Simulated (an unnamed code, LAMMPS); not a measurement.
## Liquid (Rb,Cs)F at 1000 K (104 atoms): cost and accuracy of settings

Aim: see how far forces, energy, pressure and gap of liquid (Rb,Cs)F at 1000 K (104 atoms) move when the settings change, and what each change costs. A setting counts as converged where the r.m.s. difference of forces stays under 1 % of the r.m.s. force.

Method: Kohn-Sham DFT, PBE, PAW (set soft_2), plane waves, in the unnamed code.

**1. The structure**

The cell holds 104 atoms: 41 Rb, 11 Cs and 52 F. Its edges and angles: a = 14.809 Å, b = 14.809 Å, c = 14.809 Å, α = 90.0°, β = 90.0°, γ = 90.0°. 104 atoms (41 Rb, 11 Cs, 52 F) placed at random at 3.04 g/cm³, melted at 1800 K for 10 ps at fixed volume with the Lennard-Jones and Coulomb ion parameters for SPC/E (Joung and Cheatham, J. Phys. Chem. B 112, 9020 (2008)), full charges. Snapshot at the end of a hold of 20 ps at 1000 K and fixed volume.

Before any run, some limits are plain. The network of bonds at the start is that of the classical potential that made the cell, and needn't be the one that DFT or experiment would give. The ion parameters were fitted for water, not for melts, so the starting structure of this cell may lie well off the real melt's. Only the Γ point is sampled in the main run, in a cell whose shortest periodic width is 15 Å. No spin–orbit coupling is included, so levels derived from the heavy atoms are approximate.

**2. Making the structure**

A classical potential makes the cell.

This step: classical MD, Lennard-Jones and Coulomb ion parameters for SPC/E (Joung and Cheatham, J. Phys. Chem. B 112, 9020 (2008)), full charges (LAMMPS 22 Jul 2025 - Update 4).

Contents of in.lmp:

```
# melt-quench of Rb41Cs11F52
units metal
atom_style charge
boundary p p p
region box block 0 14.8095 0 14.8095 0 14.8095
create_box 3 box
mass 1 85.4678   # Rb
mass 2 132.9055   # Cs
mass 3 18.9984   # F
create_atoms 1 random 41 462021 NULL overlap 2.2 maxtry 2000
create_atoms 2 random 11 462028 NULL overlap 2.2 maxtry 2000
create_atoms 3 random 52 462035 NULL overlap 2.2 maxtry 2000
pair_style lj/cut/coul/long 9.0
pair_modify mix arithmetic tail yes
pair_coeff 1 1 0.019302 3.0950   # Rb
pair_coeff 2 2 0.003897 3.6010   # Cs
pair_coeff 3 3 0.000321 4.0215   # F
set type 1 charge 1
set type 2 charge 1
set type 3 charge -1
kspace_style pppm 1.0e-4
neigh_modify delay 0 every 1 check yes
thermo_style custom step time temp pe press density
thermo_modify norm yes
timestep 0.002
thermo 100
min_style cg
minimize 1e-4 1e-4 200 2000
reset_timestep 0
velocity all create 1800 462022 mom yes dist gaussian
fix lim all nve/limit 0.05
fix lan all langevin 1800 1800 0.2 462023 zero yes
thermo 500
run 1000 post no
# [... 10 lines left out ...]
compute msd all msd com yes
thermo 2500
fix md all nvt temp 1000 1000 0.2
run 10000 post no
print "== T1000: mean square displacement over the hold $(c_msd[4]:%.2f) A^2"
unfix md
uncompute msd
write_dump all custom T1000.dump id type xs ys zs modify sort id
```

Run with:

```bash
> lmp -in in.lmp -log none -nocite
```

Numbers of over 12 decimals in the logs are rounded to 6 here.

What it wrote:

```text
LAMMPS (22 Jul 2025 - Update 4)
Created orthogonal box = (0 0 0) to (14.8095 14.8095 14.8095)
Created 41 atoms
Created 11 atoms
Created 52 atoms
PPPM initialization ...
  G vector (1/distance) = 0.30801431
  grid = 10 10 10
  estimated relative force accuracy = 7.7411179e-05
   Step          Time           Temp          PotEng         Press         Density
         0   0              0             -0.90855253     179446.02      3.0439735
        85   0.17           0             -3.911693      -10228.307      3.0439735
85 steps with 104 atoms
Minimization stats:
  Stopping criterion = energy tolerance
  Energy initial, next-to-last, final =
    -0.908552528857189  -3.91134349418052  -3.91169303503845
  Force two-norm initial, final = 94.916462 0.70593776
  Iterations, force evaluations = 85 96
   Step          Time           Temp          PotEng         Press         Density
[... 8 lines left out ...]
      3332   6.664          1810.3971     -3.6976015      8226.1872      3.0439735
      4165   8.33           1733.45       -3.6851356      10591.161      3.0439735
      4998   9.996          1839.3918     -3.6703929      12489.29       3.0439735
      5831   11.662         1628.151      -3.6748614      18204.32       3.0439735
[... 1 line left out ...]
5000 steps with 104 atoms
   Step          Time           Temp          PotEng         Press         Density
[... 5 lines left out ...]
2500 steps with 104 atoms
   Step          Time           Temp          PotEng         Press         Density
[... 2 lines left out ...]
     12500   25             1176.3621     -3.8083033      2013.5644      3.0439735
     15000   30             1011.8803     -3.7831876      3009.243       3.0439735
     17500   35             1071.1964     -3.8054248     -753.81257      3.0439735
     18500   37             874.493       -3.7958202      4802.993       3.0439735
10000 steps with 104 atoms
== T1000: mean square displacement over the hold 18.91 A^2
```

**3. Plane-wave single point**

This run is the reference for what follows, at a cutoff of 420 eV.

Contents of input.yaml:

```yaml
crystal:
  lattice:
    - [14.8095, 0.0, 0.0]
    - [0.0, 14.8095, 0.0]
    - [0.0, 0.0, 14.8095]
  atoms:
    - { symbol: Rb, position: [0.66232, 0.76069, 0.86436] }
    - { symbol: Rb, position: [0.05312, 0.76982, 0.29391] }
    - { symbol: Rb, position: [0.70768, 0.2285, 0.88514] }
    - { symbol: Rb, position: [0.24255, 0.46449, 0.45094] }
    - { symbol: Rb, position: [0.99146, 0.50144, 0.52796] }
    - { symbol: Rb, position: [0.05028, 0.49975, 0.2456] }
    - { symbol: Rb, position: [0.729, 0.0, 0.48236] }
    - { symbol: Rb, position: [0.28198, 0.77598, 0.4459] }
    - { symbol: Rb, position: [0.93004, 0.8756, 0.03453] }
    - { symbol: Rb, position: [0.09428, 0.21808, 0.23778] }
    - { symbol: Rb, position: [0.43324, 0.94565, 0.65712] }
    - { symbol: Rb, position: [0.1681, 0.69592, 0.03615] }
    - { symbol: Rb, position: [0.72959, 0.29225, 0.56302] }
    - { symbol: Rb, position: [0.93013, 0.6258, 0.80458] }
    - { symbol: Rb, position: [0.54403, 0.97552, 0.86928] }
    - { symbol: Rb, position: [0.09233, 0.00954, 0.23252] }
    - { symbol: Rb, position: [0.98683, 0.29086, 0.67254] }
    - { symbol: Rb, position: [0.22987, 0.19866, 0.68926] }
    - { symbol: Rb, position: [0.63626, 0.771, 0.11421] }
    - { symbol: Rb, position: [0.32717, 0.24937, 0.38778] }
    - { symbol: Rb, position: [0.51153, 0.48611, 0.49228] }
    - { symbol: Rb, position: [0.5722, 0.26808, 0.3083] }
    - { symbol: Rb, position: [0.8477, 0.61811, 0.11422] }
    - { symbol: Rb, position: [0.3501, 0.74439, 0.78693] }
    - { symbol: Rb, position: [0.56313, 0.04562, 0.12842] }
    - { symbol: Rb, position: [0.90129, 0.3765, 0.04082] }
    - { symbol: Rb, position: [0.89046, 0.99489, 0.78895] }
    - { symbol: Rb, position: [0.1686, 0.94452, 0.76163] }
    - { symbol: Rb, position: [0.78593, 0.8301, 0.36284] }
    - { symbol: Rb, position: [0.33588, 0.18396, 0.89358] }
    - { symbol: Rb, position: [0.2223, 0.03399, 0.51088] }
    - { symbol: Rb, position: [0.60255, 0.30871, 0.07705] }
    - { symbol: Rb, position: [0.96822, 0.12962, 0.48332] }
    - { symbol: Rb, position: [0.08124, 0.78071, 0.54675] }
    - { symbol: Rb, position: [0.41142, 0.7542, 0.02173] }
    - { symbol: Rb, position: [0.27893, 0.47806, 0.70658] }
    - { symbol: Rb, position: [0.77901, 0.54939, 0.36663] }
    - { symbol: Rb, position: [0.51851, 0.24308, 0.61878] }
    - { symbol: Rb, position: [0.34052, 0.50701, 0.9465] }
    - { symbol: Rb, position: [0.07499, 0.20069, 0.01462] }
    - { symbol: Rb, position: [0.51323, 0.05875, 0.4062] }
    - { symbol: Cs, position: [0.56456, 0.7862, 0.40319] }
    - { symbol: Cs, position: [0.61151, 0.49582, 0.83142] }
    - { symbol: Cs, position: [0.82753, 0.68736, 0.57931] }
    - { symbol: Cs, position: [0.0981, 0.46157, 0.89346] }
    - { symbol: Cs, position: [0.80677, 0.04293, 0.22115] }
    - { symbol: Cs, position: [0.16591, 0.9809, 0.98775] }
    - { symbol: Cs, position: [0.81275, 0.28485, 0.30119] }
    - { symbol: Cs, position: [0.42066, 0.54087, 0.21526] }
    - { symbol: Cs, position: [0.52945, 0.65888, 0.64761] }
    - { symbol: Cs, position: [0.33636, 0.00693, 0.18515] }
    - { symbol: Cs, position: [0.3374, 0.27749, 0.14592] }
    - { symbol: F, position: [0.07926, 0.08296, 0.62069] }
    - { symbol: F, position: [0.16474, 0.13543, 0.84044] }
    - { symbol: F, position: [0.63045, 0.17499, 0.48347] }
    - { symbol: F, position: [0.64366, 0.29714, 0.73393] }
    - { symbol: F, position: [0.0194, 0.62696, 0.63188] }
    - { symbol: F, position: [0.97573, 0.30318, 0.88196] }
    - { symbol: F, position: [0.52228, 0.81977, 0.75884] }
    - { symbol: F, position: [0.91914, 0.54414, 0.97045] }
    - { symbol: F, position: [0.27932, 0.3663, 0.84668] }
    - { symbol: F, position: [0.70615, 0.40445, 0.96329] }
    - { symbol: F, position: [0.63581, 0.61383, 0.51128] }
    - { symbol: F, position: [0.51894, 0.18296, 0.95327] }
    - { symbol: F, position: [0.70256, 0.8285, 0.53247] }
    - { symbol: F, position: [0.22027, 0.12438, 0.10247] }
    - { symbol: F, position: [0.06379, 0.36325, 0.12276] }
    - { symbol: F, position: [0.74296, 0.63276, 0.76095] }
    - { symbol: F, position: [0.13073, 0.64942, 0.39664] }
    - { symbol: F, position: [0.25814, 0.82177, 0.91585] }
    - { symbol: F, position: [0.3821, 0.12855, 0.52769] }
    - { symbol: F, position: [0.85175, 0.11244, 0.66006] }
    - { symbol: F, position: [0.53638, 0.66996, 0.25967] }
    - { symbol: F, position: [0.9855, 0.06216, 0.10336] }
    - { symbol: F, position: [0.21608, 0.3505, 0.30118] }
    - { symbol: F, position: [0.00617, 0.87842, 0.88189] }
    - { symbol: F, position: [0.90142, 0.34193, 0.52084] }
    - { symbol: F, position: [0.93599, 0.15206, 0.30757] }
    [... 20 atom lines left out ...]
    - { symbol: F, position: [0.69916, 0.19624, 0.17874] }
    - { symbol: F, position: [0.49721, 0.89915, 0.03574] }
    - { symbol: F, position: [0.64278, 0.95025, 0.30298] }
    - { symbol: F, position: [0.45237, 0.40448, 0.34181] }
    - { symbol: F, position: [0.38333, 0.03441, 0.81356] }
    - { symbol: F, position: [0.19085, 0.61282, 0.86959] }
kpoints:
  mp_grid: { grid: [1, 1, 1] }
hamiltonian:
  xc: pbe
scf:
  occupations: { method: fixed }
output:
  forces: true
  stress: true
  populations: true
  dos:
    method: { smearing: { sigma: 0.08 } }
    de: 0.1
    projected: { site_lists: { Cs: [Cs], F: [F], Rb: [Rb] } }
  eigenvalues: true
  write_density: true
  write_potential: true
  volumetric_format: npy
```

Run with:

```bash
> dft run input.yaml --threads 8 --pin off --max-ram 15872MiB --backend cpu --events-out ev --progress --plain --runs-dir out
```

What it wrote:

```text
Engine: dft, x86_64-unknown-linux-gnu
Pseudopotentials: kind: paw
Pseudopotential: Rb, paw, valence charge 9, recommended cutoff 420 eV (normal), Rb.paw
Pseudopotential: Cs, paw, valence charge 9, recommended cutoff 420 eV (normal), Cs.paw
Pseudopotential: F, paw, valence charge 7, recommended cutoff 420 eV (normal), F.paw
[... 5 lines on functional and potentials left out ...]
Crystal: 104 atoms, lattice volume = 3248.039 Å³
Basis set: ecut = 420 eV, 63461 PW (Γ), exchange–correlation on 200×200×200 points (8 copies of the dense FFT grid, shifted against one another)
Bands: 520, of which v1, the nominal top of the filled ones, is band 416 counted from 1 (415 counted from 0)
Symmetry: 1 space group operations
Space group: P1 (ITA 1), of the structure as read, at distance tolerance 1.5e-4 Å
k-points: 1
[... 7 lines on functional and potentials left out ...]
Initial density: superposition of atomic densities (neutral atoms: chi_scale 0, normalization atom), corrected by the library's trained network
Initial wavefunctions: pseudopotential atomic-orbital guess
Functional: x = pbe(κ = 0.804, μ = 0.219515), c = pbe(β = 0.066725)
SCF iter   1: F=—  HF=-238485.363310 eV  |F-HF|=—  |Δ(HF+E_count)|=         —  Δρ=1.21e-3  dr2=8.81e-2  ethr=1.77e-3  ⟨swp⟩=5.0  Hψ=1849  notcnv=0  defer=99
preconditioner: auto → Resta (q_TF=auto, 2.174 Å⁻¹)  ε∞=2.7  [insulator: Δε(μ)=3.406 eV  Ē_g=13.625 eV  n_scr=586 (ndim 8)  ℏωp=17.8 eV  f_vac=0.259  ε∞_Penn≈2.7]
SCF iter   2: F=—  HF=-238485.354830 eV  |F-HF|=—  |Δ(HF+E_count)|=   8.48e-3  Δρ=7.40e-4  dr2=2.48e-2  ethr=1.06e-5  ⟨swp⟩=3.0  Hψ=976  notcnv=0  defer=102
SCF iter   3: F=—  HF=-238485.352981 eV  |F-HF|=—  |Δ(HF+E_count)|=   1.85e-3  Δρ=3.50e-4  dr2=9.29e-3  ethr=2.98e-6  ⟨swp⟩=2.0  Hψ=794  notcnv=0  defer=102
SCF iter   4: F=—  HF=-238485.351464 eV  |F-HF|=—  |Δ(HF+E_count)|=   1.52e-3  Δρ=1.16e-4  dr2=6.43e-4  ethr=1.12e-6  ⟨swp⟩=2.0  Hψ=764  notcnv=0  defer=102
SCF iter   5: F=—  HF=-238485.351453 eV  |F-HF|=—  |Δ(HF+E_count)|=   1.06e-5  Δρ=7.92e-5  dr2=1.47e-4  ethr=7.73e-8  ⟨swp⟩=2.0  Hψ=798  notcnv=0  defer=102
SCF iter   6: F=—  HF=-238485.351495 eV  |F-HF|=—  |Δ(HF+E_count)|=   4.15e-5  Δρ=3.46e-5  dr2=2.86e-5  ethr=1.77e-8  ⟨swp⟩=2.0  Hψ=796  notcnv=0  defer=99
SCF iter   7: F=—  HF=-238485.347291 eV  |F-HF|=—  |Δ(HF+E_count)|=   4.20e-3  Δρ=7.97e-6  dr2=2.21e-6  ethr=3.44e-9  ⟨swp⟩=2.0  Hψ=924  notcnv=0  defer=99
SCF iter   8: F=—  HF=-238485.347291 eV  |F-HF|=—  |Δ(HF+E_count)|=   6.86e-7  Δρ=5.84e-6  dr2=7.76e-7  ethr=2.66e-10  ⟨swp⟩=2.0  Hψ=796  notcnv=0  defer=99
SCF iter   9: F=-238485.347291 eV  HF=-238485.347291 eV  |F-HF|=2.65e-9  |Δ(HF+E_count)|=   1.58e-7  Δρ=9.71e-7  dr2=3.53e-8  ethr=1.20e-11  ⟨swp⟩=20.0  Hψ=5824  notcnv=0
SCF 1 converged in 9 iterations: F = -238485.347291 eV  dr2 = 3.53e-8
  greatest PAW one-centre occupation: 0.973 electrons in one spin orbital (limit 2), on the Rb atom at site 28 (counted from 0), in its partial waves of l = 0
WARN: The input density's exchange-correlation potential varies sharply where the density is thin. Do not read a vacuum level from v_tot or v_xc, or from such a field of the output density. On a cell that repeats whose density bears no net charge and no dipole along the vacuum's axis use v_es (v_loc + v_h of the components); [...]
SCF converged after 9 iterations
Free energy (F): -238485.347291 eV
Harris-Foulkes:  -238485.347291 eV  (|F-HF|=2.65e-9)
Internal energy: -238485.347291 eV  (E = F + TS)
E sigma→0 (E₀):  -238485.347291 eV
Fermi energy:    1.268081 eV
--- Per-component energies (eV) ---
  E_band       = -6358.937296
  E_kinetic    = 20236.376671
  E_local      = -70461.103847  (includes V_loc(G=0)·N_el)
  E_nonlocal   = 11236.667156
  E_hartree    = 25096.499493
  E_xc         = -11490.632305
  E_vxc        = -12410.164427  (∫ρ·V_xc dr)
  E_paw        = -173478.910219  (= ΣΔE_a)
  E_vpaw       = -5153.815440  (= ΣTr[D̂ρ^β])
  E_aug_tail   = 0.106601  (compensation charges beyond the density's cutoff)
  E_ewald      = -39624.350841
  E_smearing   = -0.000000  (= −TS)
  E_closure    = -0.000000  (closes the sum)
  Σ components = -238485.347291   (vs F -238485.347291, Δ=0.00e0)
--- Forces (eV/Å), atoms counted from 1 ---
  atom   1  Rb     0.20733653     0.18137372    -0.48536314
  atom   2  Rb    -0.08356579     0.27355091    -0.29002720
  atom   3  Rb    -0.10997621     0.16256295    -0.46453760
  atom   4  Rb     0.38509444     0.21390110     0.30820473
  atom   5  Rb     0.35604392    -0.42938986    -0.36573732
  atom   6  Rb     0.11137430    -0.15346945    -0.14292670
  atom   7  Rb     0.32236970     0.13503872     0.66784336
  atom   8  Rb     0.50315898     0.02199335    -0.05016568
  atom   9  Rb    -0.12533845    -0.14639601     0.57906937
  atom  10  Rb     0.10071874     0.71383177     0.38800787
  atom  11  Rb    -0.17116753    -0.07482062    -0.48899397
  atom  12  Rb    -0.67706534     0.62468844    -0.24841233
  atom  13  Rb     0.53769311     0.23357997     0.16344639
  atom  14  Rb    -0.15557775     0.09683408     0.24680463
[...]
atom 103  F     -0.17557786    -0.00538384    -0.47932940
  atom 104  F      0.12844724    -0.20992781    -0.13336188
  max |Σ_I F_I| component: 6.60e-5 eV/Å
--- Stress (GPa, compression-positive) ---
       -0.159890      -0.041575       0.071529
       -0.041575      -0.264959       0.280810
        0.071529       0.280810      -0.215341
  P = ⅓ Tr σ = -0.2134 GPa (-2.134 kbar)
--- Band table (eV) ---
  k-point 0: bands = ["-24.5887", "-24.5512", "-24.3684", "-24.2291", [... 504 levels ...], "8.8227", "8.8442", "8.8677", "8.8751", "8.8867", "8.9075", "8.9538", "8.9766", "8.9829", "9.0202", "9.0308", "9.0378"]
--- Löwdin populations: 104 sites ---
  site symbol       q [e]
     0     Rb      8.1221
     1     Rb      8.1230
     2     Rb      8.1104
[...]
103      F      7.7916
  spilling = 0.006075 (of n_electrons = 832.000000)
```

Wall time 21 s (8 threads of Intel Xeon Platinum 8488C (Sapphire Rapids), shared host); peak memory 4.6 GiB.

The column dr2 measures how far the density is from self-consistency, as an energy; F and HF (Harris–Foulkes) agree once it is small.

The program notes that the exchange-correlation potential is rough where the density is thin.

Read from the output:

* free energy: -238485.3473 eV
* free energy per atom: -2293.1283 eV/atom
* SCF cycles: 9
* pressure: -0.2134 GPa
* r.m.s. force component: 0.3159 eV/Å
* longest force: 1.09 eV/Å
* Fermi energy: 1.268 eV
* gap (highest filled to lowest empty level): 3.426 eV
* spilling of the projection: 0.006075

The r.m.s. force component of 0.32 eV/Å and the pressure of -0.21 GPa set the scale for the differences below.

**4. Functional LDA**

LDA has no gradient correction and tends to overbind.

This step: Kohn-Sham DFT, LDA, PAW (set soft_2), plane waves (unnamed code).

input.yaml, the sections that differ from step 3:

```yaml
hamiltonian:
  xc: lda
output:
  forces: true
  stress: true
  populations: intrinsic
  dos:
    method: { smearing: { sigma: 0.1 } }
    de: 0.1
    projected: { site_lists: { Cs: [Cs], F: [F], Rb: [Rb] } }
  eigenvalues: true
# crystal, kpoints, scf: as in step 3
```

What it wrote:

```text
[...]
Crystal: 104 atoms, lattice volume = 3248.039 Å³
Basis set: ecut = 420 eV, 63461 PW (Γ)
Bands: 520, of which v1, the nominal top of the filled ones, is band 416 counted from 1 (415 counted from 0)
Symmetry: 1 space group operations
[...]
k-points: 1
[...]
SCF iter   1: F=—  HF=-231938.073462 eV  |F-HF|=—  |Δ(HF+E_count)|=         —  Δρ=1.17e-2  dr2=3.56e0  ethr=1.77e-3  ⟨swp⟩=5.0  Hψ=1847  notcnv=0  defer=99
[...]
SCF iter  10: F=—  HF=-231937.195874 eV  |F-HF|=—  |Δ(HF+E_count)|=   2.99e-7  Δρ=2.68e-6  dr2=1.58e-7  ethr=1.20e-11  ⟨swp⟩=20.0  Hψ=3616  notcnv=0
SCF iter  11: F=-231937.195874 eV  HF=-231937.195874 eV  |F-HF|=8.21e-9  |Δ(HF+E_count)|=   1.26e-8  Δρ=6.00e-7  dr2=1.18e-8  ethr=1.20e-11  ⟨swp⟩=3.0  Hψ=1465  notcnv=0
SCF 1 converged in 11 iterations: F = -231937.195874 eV  dr2 = 1.18e-8
[...]
SCF converged after 11 iterations
Free energy (F): -231937.195874 eV
[...]
Internal energy: -231937.195874 eV  (E = F + TS)
E sigma→0 (E₀):  -231937.195874 eV
Fermi energy:    0.872226 eV
[...]
Σ components = -231937.195874   (vs F -231937.195874, Δ=0.00e0)
--- Forces (eV/Å), atoms counted from 1 ---
  atom   1  Rb     0.05375266     0.08525129    -0.49596862
  atom   2  Rb     0.02009726     0.19120388    -0.28307594
  atom   3  Rb    -0.33645421     0.41074387    -0.49581340
  atom   4  Rb     0.43671733     0.09052907     0.33800798
[...]
atom 104  F      0.14446080    -0.38748444     0.06427521
  max |Σ_I F_I| component: 5.54e-4 eV/Å
--- Stress (GPa, compression-positive) ---
       -2.634837      -0.086173      -0.008180
       -0.086173      -2.885735       0.235113
       -0.008180       0.235113      -2.709866
  P = ⅓ Tr σ = -2.7435 GPa (-27.435 kbar)
--- Band table (eV) ---
[...]
--- intrinsic populations: 104 sites ---
  site symbol       q [e]
     0     Rb      8.1306
     1     Rb      8.1337
     2     Rb      8.1171
[...]
103      F      7.8870
  spilling = -0.000000 (of n_electrons = 832.000000)
```

Wall time 21 s (8 threads); peak memory 4.2 GiB; 2.6 min of CPU time.

Forces differ from the reference by 104 meV/Å r.m.s., 33 % of their size; the pressure by -2.5 GPa and the gap by -0.18 eV.

(Continued in part 2 of 3.)

[Logs are printed without paths, hosts, clocks, repeated set-up lines and the standing remarks that a program may print on its own settings, such as how far it seeks lower states.]

[Hosts, paths, dates, database ids (printed as entryN), source tags and the programs' standing remarks are cut or masked in the printed files.]
